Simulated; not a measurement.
## TiSi2 (Zhiqinite): what the settings do to the optical spectrum

How far do the settings move the optical read-outs of TiSi2 (Zhiqinite)? The cell comes from an older database entry, whose edges can differ from later determinations, mostly by under a per cent.

Calculated with an electronic-structure code; DFT, PBE, plane-wave PAW, default files, scalar-relativistic, independent-particle optical response without local fields.

The database entry behind the starting cell is an old determination (1939), so it need not match the best structure at ambient conditions.

## Step 1: Starting point

The structure is orthorhombic, space group Fddd (No. 70). The conventional cell has a = 4.773 Å, b = 8.236 Å, c = 8.523 Å, α = 90.00°, β = 90.00°, γ = 90.00°. Ti has 10 Si at 2.54 to 2.75 Å nearest. Si has 5 Ti at 2.54 to 2.75 Å and 5 Si at 2.54 to 2.75 Å nearest. Farther neighbours are not listed.

## Step 2: Spectrum

The spectrum is a sum over vertical transitions between filled and empty bands at the fixed density, so many empty bands are needed.

The input, input.yaml:

```yaml
crystal:
  lattice:
    - [0.0, 4.118, 4.2615]
    - [2.3865, 0.0, 4.2615]
    - [2.3865, 4.118, 0.0]
  atoms:
    - { symbol: Ti, position: [0.5, 0.5, 0.5] }
    - { symbol: Ti, position: [0.75, 0.75, 0.75] }
    - { symbol: Si, position: [0.833, 0.167, 0.833] }
    - { symbol: Si, position: [0.167, 0.833, 0.167] }
    - { symbol: Si, position: [0.417, 0.083, 0.417] }
    - { symbol: Si, position: [0.083, 0.417, 0.083] }
kpoints:
  mp_grid: { grid: [6, 6, 6] }
scf:
  occupations: { method: fermi_dirac, width: 0.05 }
hamiltonian:
  xc: pbe
  pseudopotentials: { kind: paw }
output:
  optics:
    e_range: [0, 20]
    de: 0.05
    sigma: 0.1
    drude_damping: 0.03
    nscf_kmesh: { grid: [6, 6, 6] }
    bands: { spectra_wanted_up_to: 20 }
```

Started as:

```
$ dft run input.yaml --threads 4 --pin off --max-ram 8192MiB --backend cpu --events-out ev --progress --plain --runs-dir out
```

Numbers of over 12 decimals in the logs are rounded to 6 here.

The log of the run:

```text
[...]
Crystal: 6 atoms, lattice volume = 83.761 Å³
Basis set: ecut = 420 eV, 1617 PW (Γ)
Bands: 26, of which v1, the nominal top of the filled ones, is band 20 counted from 1 (19 counted from 0)
[...]
Space group: Fddd (ITA 70), of the structure as read, at distance tolerance 4.4e-5 Å
k-points: 46 of 216
[...]
SCF 1 converged in 8 iterations: F = -7545.937679 eV  dr2 = 4.94e-12
[...]
SCF converged after 8 iterations
Free energy (F): -7545.937679 eV
[...]
Fermi energy:    12.742495 eV
[...]
(head of the table of spectra)
# intraband_term = drude
# n_periodic_directions = 3
# eps1_interband_at_0(xx yy zz xy xz yz) = 96.424109 122.316775 85.594227 0.000000 0.000000 0.000000
# eps1_interband_at_0_completed(xx yy zz) = 96.455573 122.349175 85.624261
# k_sum = mesh_cells
# eps2_relative_error = 0.0012
# drude_weight_relative_error = 0.0106
# eps1_interband_at_0_relative_error = 0.0056
# f_sum_interband_n_eff(xx yy zz) = 27.507951 27.426061 27.825451
# f_sum_interband_n_eff_momentum_only(xx yy zz) = 25.678127 25.588492 25.827028
# fermi_ev = 12.675866
# fermi_mp_grid = 6 6 6
# fermi_mp_shift = 0 0 0
# occupation_method = fermi_dirac
# smearing_width_ev = 5e-2
# drude_damping_ev = 3e-2
# drude_plasma_energy_squared_ev2(xx yy zz xy xz yz) = 27.339648 26.706920 23.892293 0.000000 0.000000 0.000000
# drude_plasma_energy_ev(xx yy zz) = 5.228733 5.167874 4.887974
# f_sum_intraband_n_eff(xx yy zz) = 1.660805 1.622368 1.451388
# f_sum_n_eff(xx yy zz) = 29.168755 29.048430 29.276839 of n_electrons = 40.000000
```

The job ended after 42 s (4 threads of Intel Xeon Platinum 8375C at 2.90GHz (Ice Lake), shared host; peak memory 1.6 GiB; 2.7 min of CPU time).

Numbers from this step:

| Quantity | Value |
| --- | --- |
| main peak of the optical conductivity above 1 eV, first axis | 5.117 eV |
| Drude plasma energy, first axis | 5.229 eV |
| bands summed | 64 |
| spectra valid up to | 23.65 eV |
| program's estimate of the k-sum error in Im epsilon | 0.12 % |
| electrons in the f-sum | 29.17 |

The Im ε has structure finer than the step of the table below, so its rows give means over 0.5 eV, whole bins alone (the curve runs from 0.3 to 18.1 eV). Peaks (eV: height): E ∥ x 1.35: 27.3, 3.05: 23.9, 5.10: 23.4; E ∥ y 0.85: 35.7, 2.15: 24.9, 4.85: 24.4; E ∥ z 0.75: 34.2, 3.85: 27.5.

Table of Im ε by photon energy; means over each step:

| photon energy (eV) | E ∥ x | E ∥ y | E ∥ z |
| --- | --- | --- | --- |
| 1.0 | 16.4 | 29.5 | 28.1 |
| 1.5 | 24.1 | 20.6 | 24.3 |
| 2.0 | 18.1 | 21.5 | 20.0 |
| 2.5 | 16.3 | 19.1 | 17.1 |
| 3.0 | 22.5 | 16.8 | 20.6 |
| 3.5 | 19.1 | 14.1 | 26.5 |
| 4.0 | 21.0 | 16.4 | 25.2 |
| 4.5 | 21.5 | 21.4 | 22.1 |
| 5.0 | 22.9 | 22.4 | 20.5 |
| 5.5 | 20.1 | 19.8 | 15.8 |
| 6.0 | 15.0 | 15.6 | 12.7 |
| 6.5 | 8.93 | 9.28 | 10.0 |
| 7.0 | 6.33 | 5.92 | 6.11 |
| 7.5 | 4.80 | 4.14 | 4.05 |
| 8.0 | 3.09 | 3.27 | 2.95 |
| 8.5 | 2.30 | 2.45 | 2.18 |
| 9.0 | 2.02 | 1.92 | 1.76 |
| 9.5 | 1.43 | 1.43 | 1.35 |
| 10.0 | 0.998 | 1.16 | 1.14 |
| 10.5 | 0.818 | 1.04 | 0.970 |
| 11.0 | 0.692 | 0.875 | 0.851 |
| 11.5 | 0.561 | 0.779 | 0.733 |
| 12.0 | 0.435 | 0.540 | 0.547 |
| 12.5 | 0.365 | 0.449 | 0.463 |
| 13.0 | 0.316 | 0.409 | 0.399 |
| 13.5 | 0.253 | 0.373 | 0.350 |
| 14.0 | 0.225 | 0.323 | 0.287 |
| 14.5 | 0.206 | 0.254 | 0.245 |
| 15.0 | 0.187 | 0.219 | 0.211 |
| 15.5 | 0.156 | 0.187 | 0.170 |
| 16.0 | 0.137 | 0.152 | 0.147 |
| 16.5 | 0.128 | 0.138 | 0.134 |
| 17.0 | 0.113 | 0.127 | 0.131 |
| 17.5 | 0.0981 | 0.111 | 0.121 |

## Step 3: Functional LDA

The cell stays as it is, so only the potential changes with the functional.

This step: DFT, LDA, plane-wave PAW, default files, scalar-relativistic, independent-particle optical response without local fields.

input.yaml, as its differences from that of step 2:

```diff
@@ -17,3 +17,3 @@
 hamiltonian:
-  xc: pbe
+  xc: lda
   pseudopotentials: { kind: paw }
```

The log of the run:

```text
[...]
Crystal: 6 atoms, lattice volume = 83.761 Å³
Basis set: ecut = 420 eV, 1617 PW (Γ)
Bands: 26, of which v1, the nominal top of the filled ones, is band 20 counted from 1 (19 counted from 0)
[...]
k-points: 46 of 216
[...]
SCF 1 converged in 8 iterations: F = -7339.200567 eV  dr2 = 7.32e-12
[...]
SCF converged after 8 iterations
Free energy (F): -7339.200567 eV
[...]
Fermi energy:    12.466623 eV
[...]
(head of the table of spectra)
# intraband_term = drude
# n_periodic_directions = 3
[...]
# eps1_interband_at_0_completed(xx yy zz) = 97.490158 122.689216 86.280565
# k_sum = mesh_cells
# eps2_relative_error = 0.0012
# drude_weight_relative_error = 0.0115
# eps1_interband_at_0_relative_error = 0.0056
# f_sum_interband_n_eff(xx yy zz) = 27.411242 27.323979 27.728394
# f_sum_interband_n_eff_momentum_only(xx yy zz) = 25.780401 25.694083 25.931906
# fermi_ev = 12.402360
# fermi_mp_grid = 6 6 6
# fermi_mp_shift = 0 0 0
# occupation_method = fermi_dirac
# smearing_width_ev = 5e-2
# drude_damping_ev = 3e-2
[...]
# drude_plasma_energy_ev(xx yy zz) = 5.181969 5.122627 4.845660
# f_sum_intraband_n_eff(xx yy zz) = 1.631230 1.594084 1.426368
# f_sum_n_eff(xx yy zz) = 29.042472 28.918062 29.154762 of n_electrons = 40.000000
```

It took 42 s on 4 threads; peak memory 1.6 GiB.

Numbers from this step:

```
main peak of the optical conductivity above 1 eV, first axis : 5.036 eV
Drude plasma energy, first axis                              : 5.182 eV
spectra valid up to                                          : 23.61 eV
electrons in the f-sum                                       : 29.04
```

The runs together, line E ∥ x. Im ε, E ∥ x against photon energy; read off at these points:

| photon energy (eV) | base run | functional LDA |
| --- | --- | --- |
| 0.50 | 25.9 | 25.4 |
| 1.00 | 13.3 | 13.5 |
| 1.35 | 27.3 | 27.8 |
| 1.50 | 24.5 | 24.7 |
| 2.00 | 18.0 | 18.1 |
| 2.50 | 15.4 | 15.4 |
| 3.00 | 23.6 | 24.4 |
| 3.50 | 18.5 | 18.4 |
| 4.00 | 21.3 | 21.7 |
| 4.50 | 20.9 | 21.2 |
| 5.00 | 23.1 | 23.7 |
| 5.10 | 23.4 | 23.1 |
| 5.50 | 20.5 | 20.5 |
| 6.00 | 15.4 | 15.0 |
| 6.50 | 8.77 | 8.11 |
| 7.00 | 6.32 | 6.29 |
| 7.50 | 4.73 | 4.57 |
| 8.00 | 3.01 | 2.92 |
| 8.50 | 2.26 | 2.23 |
| 9.00 | 2.06 | 2.04 |
| 9.50 | 1.41 | 1.38 |
| 10.00 | 0.979 | 0.962 |
| 10.50 | 0.813 | 0.819 |
| 11.00 | 0.685 | 0.684 |
| 11.50 | 0.561 | 0.558 |
| 12.00 | 0.433 | 0.429 |
| 12.50 | 0.367 | 0.367 |
| 13.00 | 0.318 | 0.310 |
| 13.50 | 0.253 | 0.249 |
| 14.00 | 0.226 | 0.226 |
| 14.50 | 0.206 | 0.203 |
| 15.00 | 0.188 | 0.187 |
| 15.50 | 0.155 | 0.152 |
| 16.00 | 0.139 | 0.140 |
| 16.50 | 0.129 | 0.130 |
| 17.00 | 0.114 | 0.115 |
| 17.50 | 0.0967 | 0.0943 |
| 18.00 | 0.0816 | 0.0805 |

The conductivity's main peak above 1 eV goes from 5.12 to 5.04 eV and the Drude plasma energy along the first axis goes from 5.23 to 5.18 eV, at about the same cost.

## Step 4: Functional r2SCAN

r2SCAN is a meta-GGA; through the kinetic-energy density it tends to open gaps somewhat over a GGA.

This step: DFT, r2SCAN, plane-wave PAW, default files, scalar-relativistic, independent-particle optical response without local fields.

input.yaml, as its differences from that of step 3:

```diff
@@ -17,3 +17,3 @@
 hamiltonian:
-  xc: lda
+  xc: r2scan
   pseudopotentials: { kind: paw }
```

The log of the run:

```text
[...]
Crystal: 6 atoms, lattice volume = 83.761 Å³
Basis set: ecut = 500 eV, 2129 PW (Γ), exchange–correlation on 180×144×144 points (64 copies of the dense FFT grid, shifted against one another)
Bands: 26, of which v1, the nominal top of the filled ones, is band 20 counted from 1 (19 counted from 0)
[...]
k-points: 46 of 216
[...]
SCF 1 converged in 9 iterations: F = -7568.199402 eV  dr2 = 9.17e-12
[...]
SCF converged after 9 iterations
Free energy (F): -7568.199402 eV
[...]
Fermi energy:    12.789382 eV
[...]
(head of the table of spectra)
# intraband_term = drude
# n_periodic_directions = 3
[...]
# eps1_interband_at_0_completed(xx yy zz) = 87.883045 116.198838 78.585748
# k_sum = mesh_cells
# eps2_relative_error = 0.0012
# drude_weight_relative_error = 0.0128
# eps1_interband_at_0_relative_error = 0.0057
# f_sum_interband_n_eff(xx yy zz) = 29.030352 28.945696 29.352600
# f_sum_interband_n_eff_momentum_only(xx yy zz) = 24.341093 24.247278 24.462752
# fermi_ev = 12.715572
# fermi_mp_grid = 6 6 6
# fermi_mp_shift = 0 0 0
# occupation_method = fermi_dirac
# smearing_width_ev = 5e-2
# drude_damping_ev = 3e-2
[...]
# drude_plasma_energy_ev(xx yy zz) = 5.430695 5.366480 5.085558
# f_sum_intraband_n_eff(xx yy zz) = 1.791581 1.749463 1.571097
# f_sum_n_eff(xx yy zz) = 30.821934 30.695159 30.923697 of n_electrons = 40.000000
```

Run time: 71 s. Hardware: 4 threads; peak memory 1.9 GiB.

Read-outs, printed or worked out from the files:

| Quantity | Value |
| --- | --- |
| main peak of the optical conductivity above 1 eV, first axis | 5.616 eV |
| Drude plasma energy, first axis | 5.431 eV |
| spectra valid up to | 24.89 eV |
| electrons in the f-sum | 30.82 |

The Im ε, E ∥ x has structure finer than the step of the table below, so its rows give means over 0.5 eV, whole bins alone (the curve runs from 0.3 to 18.1 eV). Peaks (eV: height): base run 1.35: 27.3, 3.05: 23.9, 5.10: 23.4; functional r2SCAN 1.45: 24.6, 3.25: 21.4, 5.60: 21.9.

The runs together, line E ∥ x. The Im ε, E ∥ x by photon energy; means over each step:

| photon energy (eV) | base run | functional r2SCAN |
| --- | --- | --- |
| 1.0 | 16.4 | 13.6 |
| 1.5 | 24.1 | 22.5 |
| 2.0 | 18.1 | 17.4 |
| 2.5 | 16.3 | 15.1 |
| 3.0 | 22.5 | 18.2 |
| 3.5 | 19.1 | 19.4 |
| 4.0 | 21.0 | 17.9 |
| 4.5 | 21.5 | 19.3 |
| 5.0 | 22.9 | 20.4 |
| 5.5 | 20.1 | 21.3 |
| 6.0 | 15.0 | 17.5 |
| 6.5 | 8.93 | 13.0 |
| 7.0 | 6.33 | 8.16 |
| 7.5 | 4.80 | 6.00 |
| 8.0 | 3.09 | 4.53 |
| 8.5 | 2.30 | 3.03 |
| 9.0 | 2.02 | 2.27 |
| 9.5 | 1.43 | 1.99 |
| 10.0 | 0.998 | 1.45 |
| 10.5 | 0.818 | 1.03 |
| 11.0 | 0.692 | 0.815 |
| 11.5 | 0.561 | 0.708 |
| 12.0 | 0.435 | 0.582 |
| 12.5 | 0.365 | 0.481 |
| 13.0 | 0.316 | 0.384 |
| 13.5 | 0.253 | 0.348 |
| 14.0 | 0.225 | 0.279 |
| 14.5 | 0.206 | 0.240 |
| 15.0 | 0.187 | 0.216 |
| 15.5 | 0.156 | 0.198 |
| 16.0 | 0.137 | 0.176 |
| 16.5 | 0.128 | 0.149 |
| 17.0 | 0.113 | 0.132 |
| 17.5 | 0.0981 | 0.123 |

The conductivity's main peak above 1 eV goes from 5.12 to 5.62 eV and the Drude plasma energy along the first axis goes from 5.23 to 5.43 eV, at 1.7 times the base run's time.

## Step 5: Cost and result

Times are for 4 threads of Intel Xeon Platinum 8375C at 2.90GHz (Ice Lake), shared host. Results by setting:

| no. | run | Drude plasma energy, first axis (eV) | main peak of the optical conductivity above 1 eV, first axis (eV) | time | memory (GiB) |
| --- | --- | --- | --- | --- | --- |
| 1 | spectrum | 5.229 | 5.117 | 42 s | 1.6 |
| 2 | functional LDA | 5.182 | 5.036 | 42 s | 1.6 |
| 3 | functional r2SCAN | 5.431 | 5.616 | 71 s | 1.9 |

## Step 6: Summary of results

| Item | Value |
| --- | --- |
| main peak of the optical conductivity above 1 eV, first axis | 5.12 eV |
| Drude plasma energy, first axis | 5.23 eV |

**Reading.** The Drude plasma energy along the first axis moves most in “functional r2SCAN” (+4 %). It changes by under 1 % in “functional LDA”. Along x the bare Drude plasma energy is 5.2 eV; Re ε first rises through zero at 0.97 eV, far lower, because interband transitions screen the carriers. Im ε is 13 there, so the loss peak at that energy is weak. Across the runs of step 5 the Drude plasma energy, first axis runs from 5.18 eV (functional LDA) to 5.43 eV (functional r2SCAN), while the wall time spans a factor of 1.7. In the base run ε includes the program's bounded estimate of what the bands above those summed add. The carriers' damping of 0.03 eV is typed, not computed; at 0.8 eV the carriers give 11 % of Im ε along the first axis; the rest comes from the sum over bands, which at low energy also holds close bands and the noise of the mesh. The Fermi-Dirac width of 0.05 eV acts as an electron temperature of 580 K in the carriers' term.

[Logs are printed without paths, hosts, clocks, repeated set-up lines and the standing remarks that a program may print on its own settings, such as how far it seeks lower states.]

[Hosts, paths, dates, database ids (printed as entryN), source tags and the programs' standing remarks are cut or masked in the printed files.]
